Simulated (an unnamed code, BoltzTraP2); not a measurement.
# Band extrema and thermoelectric coefficients of NaCoO2, part 2 of 3

Aim: where do the bands of NaCoO2 have their extrema, how heavy are electrons and holes, and what Seebeck coefficient follows?

unnamed code; DFT LDA, scalar-relativistic, plane waves, PAW.

So far, gap on the ground-state mesh (eV): step 2 (a first look on a coarse mesh) 0.852; step 3 (relaxing cell and atoms) 0.929.

## Step 4: Relaxing the structure

Band edges move by tens of meV for each per cent of volume, so cell and ions are relaxed before anything is read from the bands.

Contents of input.yaml:

```yaml
crystal:
  lattice:
    - [1.4288784598, 0.8249635262, 5.0277011796]
    - [-1.4288784598, 0.8249635262, 5.0277011796]
    - [0.0, -1.649926564, 5.0277012598]
  atoms:
    - { symbol: Na, position: [1.0, 0.0, 0.0] }
    - { symbol: Co, position: [0.5, 0.5, 0.5] }
    - { symbol: O, position: [0.2294801027, 0.2294801027, 0.2294801027] }
    - { symbol: O, position: [0.7705198973, 0.7705198973, 0.7705198973] }
kpoints:
  mp_grid: { grid: [12, 12, 12] }
hamiltonian:
  xc: lda
scf:
  occupations: { method: gaussian, width: 0.02 }
output:
  forces: true
  stress: true
  eigenvalues: true
  write_density: true
  write_potential: true
  elf: true
  volumetric_format: npy
relax:
  adjacent_minimum: "off"
  f_tol: 0.005
  max_steps: 80
  cell: { stress_tol: 0.05 }
```

Started as:

```sh
> dft run input.yaml --threads 2 --pin off --max-ram 5120MiB --backend cpu --events-out ev --progress --plain --runs-dir out
```

Numbers of over 12 decimals in the logs are rounded to 6 here.

The program printed:

```text
[...]
Crystal: 4 atoms, lattice volume = 35.559 Å³
Basis set: ecut = 420 eV, 689 PW (Γ), FFT grids on a1−a2, a2, −a2+a3
Bands: 23, of which v1, the nominal top of the filled ones, is band 19 counted from 1 (18 counted from 0)
Symmetry: 12 space group operations
[...]
k-points: 189 of 1728
[...]
SCF iter   1: F=—  HF=-7640.574096 eV  |F-HF|=—  |Δ(HF+E_count)|=         —  Δρ=2.46e-2  dr2=1.73e-1  ethr=1.77e-3  ⟨swp⟩=5.3  Hψ=16918  notcnv=0
[...]
SCF iter   8: F=-7640.527798 eV  HF=-7640.527798 eV  |F-HF|=6.55e-9  |Δ(HF+E_count)|=   4.92e-8  Δρ=6.50e-6  dr2=1.10e-8  ethr=2.63e-10  ⟨swp⟩=8.4  Hψ=26519  notcnv=0
SCF 1 converged in 8 iterations: F = -7640.527798 eV  dr2 = 1.10e-8
[...]
relax step   1: F+E_penalty+E_count = -7640.52779775 eV  Δ(F+E_penalty+E_count) = +0.000e0 eV  max|allowed force component| = 2.659e-2 eV/Å  Δτ_max = 0.0000 Å  P = -0.058 GPa  Ω = 35.559 Å³  (8 SCF iters, dr2 threshold 1.00e-7 eV, accepted)
Crystal: 4 atoms, lattice volume = 35.542 Å³
[...]
SCF iter   4: F=-7640.527958 eV  HF=-7640.527958 eV  |F-HF|=6.85e-9  |Δ(HF+E_count)|=   5.57e-9  Δρ=2.33e-5  dr2=4.06e-8  ethr=2.44e-10  ⟨swp⟩=6.6  Hψ=27223  notcnv=0
SCF 2 converged in 4 iterations: F = -7640.527958 eV  dr2 = 4.06e-8
relax step   2: F+E_penalty+E_count = -7640.52795816 eV  Δ(F+E_penalty+E_count) = -1.604e-4 eV  max|allowed force component| = 1.554e-2 eV/Å  Δτ_max = 0.0008 Å  P = -0.036 GPa  Ω = 35.542 Å³  energy of the carried Pulay correction = +1.099e-4 eV  (4 SCF iters, dr2 threshold 9.29e-8 eV, accepted)
Crystal: 4 atoms, lattice volume = 35.520 Å³
[...]
SCF iter   5: F=-7640.528130 eV  HF=-7640.528130 eV  |F-HF|=6.64e-11  |Δ(HF+E_count)|=   2.72e-8  Δρ=5.26e-6  dr2=2.54e-9  ethr=6.51e-11  ⟨swp⟩=7.0  Hψ=24110  notcnv=0
SCF 3 converged in 5 iterations: F = -7640.528130 eV  dr2 = 2.54e-9
relax step   3: F+E_penalty+E_count = -7640.52812990 eV  Δ(F+E_penalty+E_count) = -1.717e-4 eV  max|allowed force component| = 5.503e-4 eV/Å  Δτ_max = 0.0010 Å  P = +0.001 GPa  Ω = 35.520 Å³  energy of the carried Pulay correction = +2.583e-4 eV  (5 SCF iters, dr2 threshold 2.47e-8 eV, accepted)
[...]
SCF iter   5: F=-7640.527858 eV  HF=-7640.527858 eV  |F-HF|=1.09e-11  |Δ(HF+E_count)|=   1.51e-9  Δρ=4.18e-7  dr2=2.68e-11  ethr=1.00e-12  ⟨swp⟩=5.5  Hψ=22956  notcnv=0
SCF 4 converged in 5 iterations: F = -7640.527858 eV  dr2 = 2.68e-11
relax step   4: F+E_penalty+E_count = -7640.52785804 eV  Δ(F+E_penalty+E_count) = +2.719e-4 eV  max|allowed force component| = 6.508e-4 eV/Å  Δτ_max = 0.0000 Å  P = -0.012 GPa  Ω = 35.520 Å³  stress off target by 2.91e-2 GPa  SCF on the basis re-selected at this cell (its energy is not comparable with the rows above)  (5 SCF iters)
[...]
SCF converged after 5 iterations
Free energy (F): -7640.527858 eV
[...]
Internal energy: -7640.527858 eV  (E = F + TS)
E sigma→0 (E₀):  -7640.527858 eV
Fermi energy:    11.987037 eV
[...]
--- Forces (eV/Å), atoms counted from 1 ---
  atom   1  Na     0.00000000    -0.00000000     0.00000000
  atom   2  Co     0.00000000     0.00000000     0.00000000
  atom   3  O      0.00000000     0.00000000     0.00065077
  atom   4  O      0.00000000    -0.00000000    -0.00065077
  max |Σ_I F_I| component: 6.94e-18 eV/Å
--- Stress (GPa, compression-positive) ---
       -0.029096       0.000000       0.000000
        0.000000      -0.029096       0.000000
        0.000000       0.000000       0.022134
  P = ⅓ Tr σ = -0.0120 GPa (-0.120 kbar)
--- Band table (eV; the first three rows and the last of 189) ---
  k-point 0: bands = [... 15 lower, 9.0758, 10.2215, 10.2215, 11.3685, 13.5643, 13.5643, 15.4757, 19.5097]
  k-point 1: bands = [... 15 lower, 8.9613, 10.3884, 10.4503, 11.3916, 13.3565, 13.5112, 15.7790, 19.8109]
  k-point 2: bands = [... 15 lower, 9.0623, 10.5447, 10.7979, 11.4290, 12.9090, 13.3987, 16.5507, 20.4455]
  k-point 188: bands = [... 15 lower, 9.0033, 10.2263, 10.2263, 11.4932, 13.6198, 13.6198, 17.1636, 18.8012]
--- Relaxed structure (3 steps of the walk, 3 accepted, 1 SCFs on fresh bases) ---
[...]
cell:  # Å, volume = 35.5199 Å³
    - [1.428957, 0.825009, 5.021605]
    - [-1.428957, 0.825009, 5.021605]
    - [0, -1.650017, 5.021605]
  atoms:
    - { symbol: Na, position: [1.000000, -5.551115123125783e-17, 0.0] }
    - { symbol: Co, position: [0.500000, 0.500000, 0.500000] }
    - { symbol: O, position: [0.229598, 0.229598, 0.229598] }
    - { symbol: O, position: [0.770402, 0.770402, 0.770402] }
```

Elapsed: 5.7 s, on 2 threads of AMD EPYC 9R45, shared host; peak memory 0.5 GiB.

The steps of the relaxation:

```tsv
step	energy less that of the first step (eV)	largest force component (eV/Å)	pressure (GPa)	volume (Å³)
1	0.0000	0.0266	-0.06	35.56
2	-0.0002	0.0155	-0.04	35.54
3	-0.0003	0.0006	0.00	35.52
4*	-0.0001	0.0007	-0.01	35.52
```

Relaxation steps marked * repeat the geometry before them on a plane-wave basis chosen anew for their cell, so energy and pressure can jump there.

The run keeps the 12 symmetry operations that it works with, so distortions that break them were not tested.

```tsv
conventional cell, symmetrised	before	after	change
a (Å)	2.858	2.858	+0.0 %
b (Å)	2.858	2.858	+0.0 %
c (Å)	15.083	15.065	-0.1 %
volume (Å³/atom)	8.89	8.88	-0.1 %
```

Final coordinates:

```cif
data_structure
_symmetry_space_group_name_H-M 'P 1'
_symmetry_Int_Tables_number 1
_cell_length_a 5.2857
_cell_length_b 5.2857
_cell_length_c 5.2857
_cell_angle_alpha 31.369
_cell_angle_beta 31.369
_cell_angle_gamma 31.369
_cell_volume 35.52
loop_
_atom_site_label
_atom_site_type_symbol
_atom_site_fract_x
_atom_site_fract_y
_atom_site_fract_z
_atom_site_occupancy
Na1 Na 0.00000 0.00000 0.00000 1
Co2 Co 0.50000 0.50000 0.50000 1
O3 O 0.22960 0.22960 0.22960 1
O4 O 0.77040 0.77040 0.77040 1
```

This step gave:

```
free energy                         : -7640.5279 eV
pressure                            : -0.01202 GPa
energy per atom                     : -1910.1320 eV
volume per atom                     : 8.880 Å³
VBM k                               : 0.3333, 0.3333, -0.5
CBM k                               : 0.25, 0.25, -0.5
gap on the ground-state mesh        : 0.8429 eV
direct gap on the ground-state mesh : 0.9216 eV
```

ELF in the ac plane of the conventional cell at fractional y = 0.333, with atoms of Na and Co and O within 0.2 Å of it. It is the smooth field of the valence electrons, not physical close to the nuclei.

Ten even steps from '0' (0.02) to '9' (0.85), each cell a mean:
```
00110000000000
34443211000012
46665322233212
12221126899742
23332124787532
56665321122113
22322110000001
01110000000000
00110013555420
21002479999986
31112588756887
11211235676642
22222110000011
46665320000012
24443111222111
00000146544653
00110135555542
35654210011001
45654320000012
11221111121111
11211357777764
41113689766897
20001368999874
01110001333210
```
Columns run along a (2.9 Å), rows up along c (15.1 Å), edges of the conventional cell, whose origin can differ from the input's. Atoms in or near the plane, at fractional coordinates: Na at (0.67, 0.33), Co at (0.67, 0.83), O at (0.67, 0.56), O at (0.67, 0.10).

Electrostatic potential energy in the ac plane of the conventional cell at fractional y = 0.333, with atoms of Na and Co and O within 0.2 Å of it. With pseudopotentials it is smooth inside the atoms' cores, unlike the true potential.

Ten even steps from '_' (-44 eV) to '@' (14 eV), each cell a mean:
```
@@@@@@@@@@@@@@@@@@@@@@@@@@@@
@@@@@@@@@@@@@@@@@@@@@@@@@@@@
@@@@@@@@@@@@%%##******##%%@@
%%@@@@@@@@##==..________::**
@@@@@@@@@@%%++::..__....==**
@@@@@@@@@@@@@@%%%%%%%%%%@@@@
@@@@@@@@@@@@@@@@@@@@@@@@@@@@
@@%%%%%%@@@@@@@@@@@@@@@@@@@@
@@@@%%@@@@@@@@@@@@@@@@@@@@@@
@@@@@@@@@@@@@@##++++++**%%@@
@@@@@@@@@@@@##--..____::++%%
%%######%%%%@@%%######%%@@@@
%%%%####%%@@@@@@@@@@@@@@@@@@
@@@@@@@@@@@@@@@@@@@@@@@@@@@@
@@@@@@@@@@@@@@%%%%%%%%%%@@@@
@@@@@@@@@@%%##--..____::++%%
@@@@@@@@@@@@%%++::::::==**%%
@@@@@@@@@@@@@@@@@@@@@@@@@@@@
@@@@@@@@@@@@@@@@@@@@@@@@@@@@
%%######%%%%@@@@@@@@@@@@@@@@
%%%%##%%%%@@%%##++==++**%%@@
@@@@@@@@@@@@##--..____::++%%
@@@@@@@@@@@@@@%%######%%@@@@
@@%%%%%%@@@@@@@@@@@@@@@@@@@@
```
Columns run along a (2.9 Å; values clipped at the 3rd and 97th percentile), rows up along c (15.1 Å), edges of the conventional cell, whose origin can differ from the input's. Atoms in or near the plane, at fractional coordinates: Na at (0.67, 0.33), Co at (0.67, 0.83), O at (0.67, 0.56), O at (0.67, 0.10).

Valence density in the ac plane of the conventional cell at fractional y = 0.333, with atoms of Na and Co and O within 0.2 Å of it. It is the smooth field of the valence electrons, not physical close to the nuclei.

Values in e/Å³, 24 rows by 14 columns, each cell a mean:
```
 0  0  0  0  0  0  0  0  0  0  0  0  0  0
 0  0  0  0  0  0  0  0  0  0  0  0  0  0
 0  1  1  1  0  0  0  1  1  2  1  1  1  0
 0  0  0  0  0  1  2  7 19 31 26 11  4  1
 0  0  0  0  0  1  1  5 12 18 15  7  2  1
 0  1  1  1  0  0  0  0  0  1  1  0  0  0
 0  0  0  0  0  0  0  0  0  0  0  0  0  0
 0  0  0  0  0  0  0  0  0  0  0  0  0  0
 0  0  0  0  0  0  0  0  0  0  0  0  0  0
 0  0  0  0  0  0  1  1  2  3  3  2  1  0
 0  0  0  0  0  1  1  3  5  7  6  4  2  1
 1  1  1  1  1  0  1  1  1  1  1  1  1  0
 1  1  1  1  1  0  0  0  0  0  0  0  0  0
 0  1  1  1  0  0  0  0  0  0  0  0  0  0
 0  0  0  0  0  0  0  0  0  1  1  0  0  0
 0  0  0  0  0  0  1  5 10 14 12  7  2  0
 0  0  0  0  0  0  1  3  7  9  8  4  1  0
 0  0  0  0  0  0  0  0  0  0  0  0  0  0
 0  1  1  1  1  0  0  0  0  0  0  0  0  0
 1  1  1  1  1  0  0  0  0  0  0  0  0  0
 0  1  1  1  0  1  1  1  2  3  3  2  1  1
 0  0  0  0  0  1  1  3  5  7  6  4  2  1
 0  0  0  0  0  0  0  1  1  2  2  1  1  0
 0  0  0  0  0  0  0  0  0  0  0  0  0  0
```
Columns run along a (2.9 Å), rows up along c (15.1 Å), edges of the conventional cell, whose origin can differ from the input's. Atoms in or near the plane, at fractional coordinates: Na at (0.67, 0.33), Co at (0.67, 0.83), O at (0.67, 0.56), O at (0.67, 0.10).

## Step 5: Tight relaxation

The runs that follow take small differences, which need a base closer to rest than an ordinary relaxation gives.

Contents of input.yaml:

```yaml
crystal:
  lattice:
    - [1.4289570682, 0.8250089106, 5.0216045946]
    - [-1.4289570682, 0.8250089106, 5.0216045946]
    - [0.0, -1.6500173333, 5.0216046748]
  atoms:
    - { symbol: Na, position: [1.0, 0.0, 0.0] }
    - { symbol: Co, position: [0.5, 0.5, 0.5] }
    - { symbol: O, position: [0.2295984171, 0.2295984171, 0.2295984171] }
    - { symbol: O, position: [0.7704015829, 0.7704015829, 0.7704015829] }
kpoints:
  mp_grid: { grid: [12, 12, 12] }
hamiltonian:
  xc: lda
scf:
  occupations: { method: fixed }
output:
  forces: true
  stress: true
  eigenvalues: true
relax:
  adjacent_minimum: "off"
  f_tol: 0.001
  max_steps: 60
  cell: { stress_tol: 0.01 }
```

The program printed:

```text
[...]
Crystal: 4 atoms, lattice volume = 35.520 Å³
Basis set: ecut = 420 eV, 689 PW (Γ), FFT grids on a1−a3, a2−a3, a3
Bands: 23, of which v1, the nominal top of the filled ones, is band 19 counted from 1 (18 counted from 0)
Symmetry: 12 space group operations
[...]
k-points: 189 of 1728
[...]
cell:  # Å, volume = 35.5185 Å³
    - [1.428830, 0.824935, 5.022300]
    - [-1.428830, 0.824935, 5.022300]
    - [0, -1.649870, 5.022300]
  atoms:
    - { symbol: Na, position: [1.0, 5.551115123125783e-17, -5.551115123125783e-17] }
    - { symbol: Co, position: [0.5, 0.5, 0.500000] }
    - { symbol: O, position: [0.229601, 0.229601, 0.229601] }
    - { symbol: O, position: [0.770399, 0.770399, 0.770399] }
[key lines of the parts left out:]
SCF converged after 6 iterations
Free energy (F): -7640.527830 eV
Fermi energy:    11.566556 eV
P = ⅓ Tr σ = -0.0011 GPa (-0.011 kbar)
```

Run time: 5.1 s. Hardware: 2 threads; peak memory 0.5 GiB.

Little changed from the start: no atom moved by 0.005 Å and no cell edge by 0.1 %.

This step gave:

- free energy: -7640.5278 eV
- pressure: -0.001083 GPa
- gap on the ground-state mesh: 0.8431 eV

## Step 6: Band mesh and path

Transport needs the bands over the whole zone. They are solved at fixed density on 18×18×18 points, with empty bands.

Contents of input.yaml:

```yaml
crystal:
  lattice:
    - [1.4288297105, 0.8249353807, 5.022300381]
    - [-1.4288297105, 0.8249353807, 5.022300381]
    - [0.0, -1.6498702733, 5.0223004612]
  atoms:
    - { symbol: Na, position: [1.0, 0.0, 0.0] }
    - { symbol: Co, position: [0.5, 0.5, 0.5] }
    - { symbol: O, position: [0.2296013451, 0.2296013451, 0.2296013451] }
    - { symbol: O, position: [0.7703986549, 0.7703986549, 0.7703986549] }
kpoints:
  mp_grid: { grid: [12, 12, 12] }
  band_path:
    path:
      - [[0.0, 0.0, 0.0], [0.5, 0.5, 0.5], [0.81534698, 0.18465302, 0.5]]
      - [[0.5, -0.18465302, 0.18465302], [0.5, 0.0, 0.0], [0.0, 0.0, 0.0], [0.34232651, -0.34232651, 0.0]]
      - [[0.65767349, 0.0, 0.34232651], [0.5, 0.0, 0.5], [0.0, 0.0, 0.0]]
    npoints: 8
hamiltonian:
  xc: lda
scf:
  occupations: { method: gaussian, width: 0.01 }
  n_extra_bands: 10
output:
  eigenvalues: true
  boltztrap: { nscf_kmesh: [18, 18, 18] }
checkpoint:
  read: start.run
  write: ck
  compress: false
  write_wavefunctions: false
  write_every: 100000
```

The program printed:

```text
[...]
Crystal: 4 atoms, lattice volume = 35.518 Å³
Basis set: ecut = 420 eV, 689 PW (Γ), FFT grids on a1−a3, a2−a3, a3
Bands: 29, of which v1, the nominal top of the filled ones, is band 19 counted from 1 (18 counted from 0)
Symmetry: 12 space group operations
[...]
k-points: 189 of 1728
[...]
Stability of the state it starts from, as read at its close in the unpolarized treatment: not read negative (Ritz values of 1 − χ₀K, real part plus size of imaginary part, from 1.0 to 2.0, by its mixing steps under the symmetry group of the SCF that read it)
[...]
SCF iter   2: F=-7640.527830 eV  HF=-7640.527830 eV  |F-HF|=5.99e-10  |Δ(HF+E_count)|=   2.74e-8  Δρ=1.57e-6  dr2=6.39e-10  ethr=1.00e-12  ⟨swp⟩=4.9  Hψ=17188  notcnv=0
SCF 1 converged in 2 iterations: F = -7640.527830 eV  dr2 = 6.39e-10
[...]
NSCF: frozen V_eff on 59 k-points
[...]
SCF converged after 2 iterations
Free energy (F): -7640.527830 eV
[...]
Internal energy: -7640.527830 eV  (E = F + TS)
E sigma→0 (E₀):  -7640.527830 eV
Fermi energy:    11.988124 eV
[...]
--- Band table (eV; the first three rows and the last of 189) ---
  k-point 0: bands = [... 15 lower, 9.0771, 10.2226, 10.2226, 11.3690, 13.5654, 13.5654, 15.4761, 19.5117, ... 6 higher]
  k-point 1: bands = [... 15 lower, 8.9615, 10.3895, 10.4515, 11.3922, 13.3576, 13.5123, 15.7795, 19.8131, ... 6 higher]
  k-point 2: bands = [... 15 lower, 9.0626, 10.5456, 10.7991, 11.4298, 12.9101, 13.3998, 16.5511, 20.4478, ... 6 higher]
  k-point 188: bands = [... 15 lower, 9.0046, 10.2274, 10.2274, 11.4940, 13.6208, 13.6208, 17.1636, 18.8025, ... 6 higher]
```

Run time: 4 s. Hardware: 2 threads; peak memory 0.56 GiB.

Electronic bands along the path, in eV, zero at the Fermi level of the run; v1 is the highest filled band, c1 the lowest empty one:

```tsv
point	v4	v3	v2	v1	c1	c2	c3
Γ	-2.91	-1.77	-1.77	-0.62	1.58	1.58	3.49
halfway	-2.95	-1.76	-1.76	-0.54	1.60	1.60	4.19
T	-2.98	-1.76	-1.76	-0.49	1.63	1.63	5.17
halfway	-3.27	-1.32	-0.98	-0.63	0.59	1.16	6.16
H2	-4.58	-1.52	-0.83	-0.74	0.92	1.00	8.14
jump to H0	-4.58	-1.52	-0.83	-0.74	0.92	1.00	8.14
halfway	-4.46	-1.44	-1.01	-0.74	0.99	1.06	8.30
L	-4.28	-1.57	-1.18	-0.86	1.01	1.48	8.18
halfway	-3.07	-1.40	-1.00	-0.57	0.63	1.34	5.54
Γ	-2.91	-1.77	-1.77	-0.62	1.58	1.58	3.49
halfway	-3.22	-1.27	-0.78	-0.74	0.90	0.94	5.96
S0	-4.66	-1.53	-0.80	-0.76	0.92	0.99	8.25
jump to S2	-4.66	-1.53	-0.80	-0.76	0.92	0.99	8.25
halfway	-4.08	-1.53	-1.07	-0.80	1.08	1.18	7.30
F	-3.91	-1.72	-1.18	-0.88	1.14	1.49	6.72
halfway	-3.13	-1.43	-1.01	-0.63	0.83	1.37	5.34
Γ	-2.91	-1.77	-1.77	-0.62	1.58	1.58	3.49
```

The electronic bands as a text plot (rows in eV, shown from -5.9 to 3.5 only; labels by their first letter):

```
    3.3 |                              +                        +
    2.9 |
    2.5 |
    2.1 |
    1.7 |++++++                      +++                       ++
    1.3 |     +++++        ++++++++++++ +++         ++++++++++++
    1.0 |      ++  ++++++++++++++  +     +++++++++++++++++++++
    0.6 |        ++++            ++
    0.2 |
   -0.2 |
   -0.6 |**********  *******   *********************      *******
   -1.0 |        ******* ***********       * **** ************
   -1.4 |      **********************    ************    ******
   -1.8 |******                      ****            ****      **
   -2.2 |
   -2.6 |
   -2.9 |*****                    **********               ******
   -3.3 |**   *  ****            *  *** *   *             *   **
   -3.7 |  *   **    *         **  *     **  **        ***   *
   -4.1 |   * ****    *      **  ** *    ***   *    ***   *** *
   -4.5 |    *    *    *  *******           *   ****  ****
   -4.9 |        * ** *******      *         ** ******       *
   -5.3 |         *****   * ***            *   *  ** *****
   -5.7 |                  *   ****         ***     *     ***
         Γ   T        H|H    L         Γ         S|S   F        Γ
```

On this path the gap is indirect, 1.01 eV, with the valence top between T and H2 and the conduction bottom between T and H2. The least direct gap is 1.15 eV.

## Step 7: Locating the extrema

An extremum need not lie on a mesh point. Small steps around each candidate give slope and curvature, and a Newton step moves towards the true extremum.

input.yaml, the sections that differ from step 6:

```yaml
kpoints:
  mp_grid: { grid: [12, 12, 12] }
output:
  eigenvalues: true
  eigenstates:
    kpoints:
      - [0.222222222, 0.222222222, -0.5]
      - [0.238474632, 0.205969812, -0.5]
      - [0.231605557, 0.231605557, -0.518766665]
      - [0.279349033, 0.279349033, -0.442873189]
      - [0.240349431, 0.217365053, -0.513270036]
      - [0.227079392, 0.204095013, -0.486729964]
      - [0.274109166, 0.251124788, -0.459605244]
      - [0.193319656, 0.170335278, -0.540394756]
      [... 49 more points cut here ...]
# crystal, hamiltonian, scf, checkpoint: as in step 6
```

The program printed:

```text
[...]
Crystal: 4 atoms, lattice volume = 35.518 Å³
Basis set: ecut = 420 eV, 689 PW (Γ), FFT grids on a1−a3, a2−a3, a3
Bands: 29, of which v1, the nominal top of the filled ones, is band 19 counted from 1 (18 counted from 0)
Symmetry: 12 space group operations
[...]
k-points: 189 of 1728
[...]
SCF iter   2: F=-7640.527830 eV  HF=-7640.527830 eV  |F-HF|=5.99e-10  |Δ(HF+E_count)|=   2.74e-8  Δρ=1.57e-6  dr2=6.39e-10  ethr=1.00e-12  ⟨swp⟩=4.9  Hψ=17188  notcnv=0
SCF 1 converged in 2 iterations: F = -7640.527830 eV  dr2 = 6.39e-10
[...]
SCF converged after 2 iterations
Free energy (F): -7640.527830 eV
[...]
Internal energy: -7640.527830 eV  (E = F + TS)
E sigma→0 (E₀):  -7640.527830 eV
Fermi energy:    11.988124 eV
[...]
--- Band table (eV; the first three rows and the last of 189) ---
  k-point 0: bands = [... 15 lower, 9.0771, 10.2226, 10.2226, 11.3690, 13.5654, 13.5654, 15.4761, 19.5117, ... 6 higher]
  k-point 1: bands = [... 15 lower, 8.9615, 10.3895, 10.4515, 11.3922, 13.3576, 13.5123, 15.7795, 19.8131, ... 6 higher]
  k-point 2: bands = [... 15 lower, 9.0626, 10.5456, 10.7991, 11.4298, 12.9101, 13.3998, 16.5511, 20.4478, ... 6 higher]
  k-point 188: bands = [... 15 lower, 9.0046, 10.2274, 10.2274, 11.4940, 13.6208, 13.6208, 17.1636, 18.8025, ... 6 higher]
```

It took 1.4 s on 2 threads; peak memory 0.48 GiB.

(Continued in part 3 of 3.)

[Launcher and loader lines and one remark on files are left out of these logs.]

[Logs are printed without paths, hosts, clocks, repeated set-up lines and the standing remarks that a program may print on its own settings, such as how far it seeks lower states.]

[Hosts, paths, dates, database ids (printed as entryN), source tags and the programs' standing remarks are cut or masked in the printed files.]
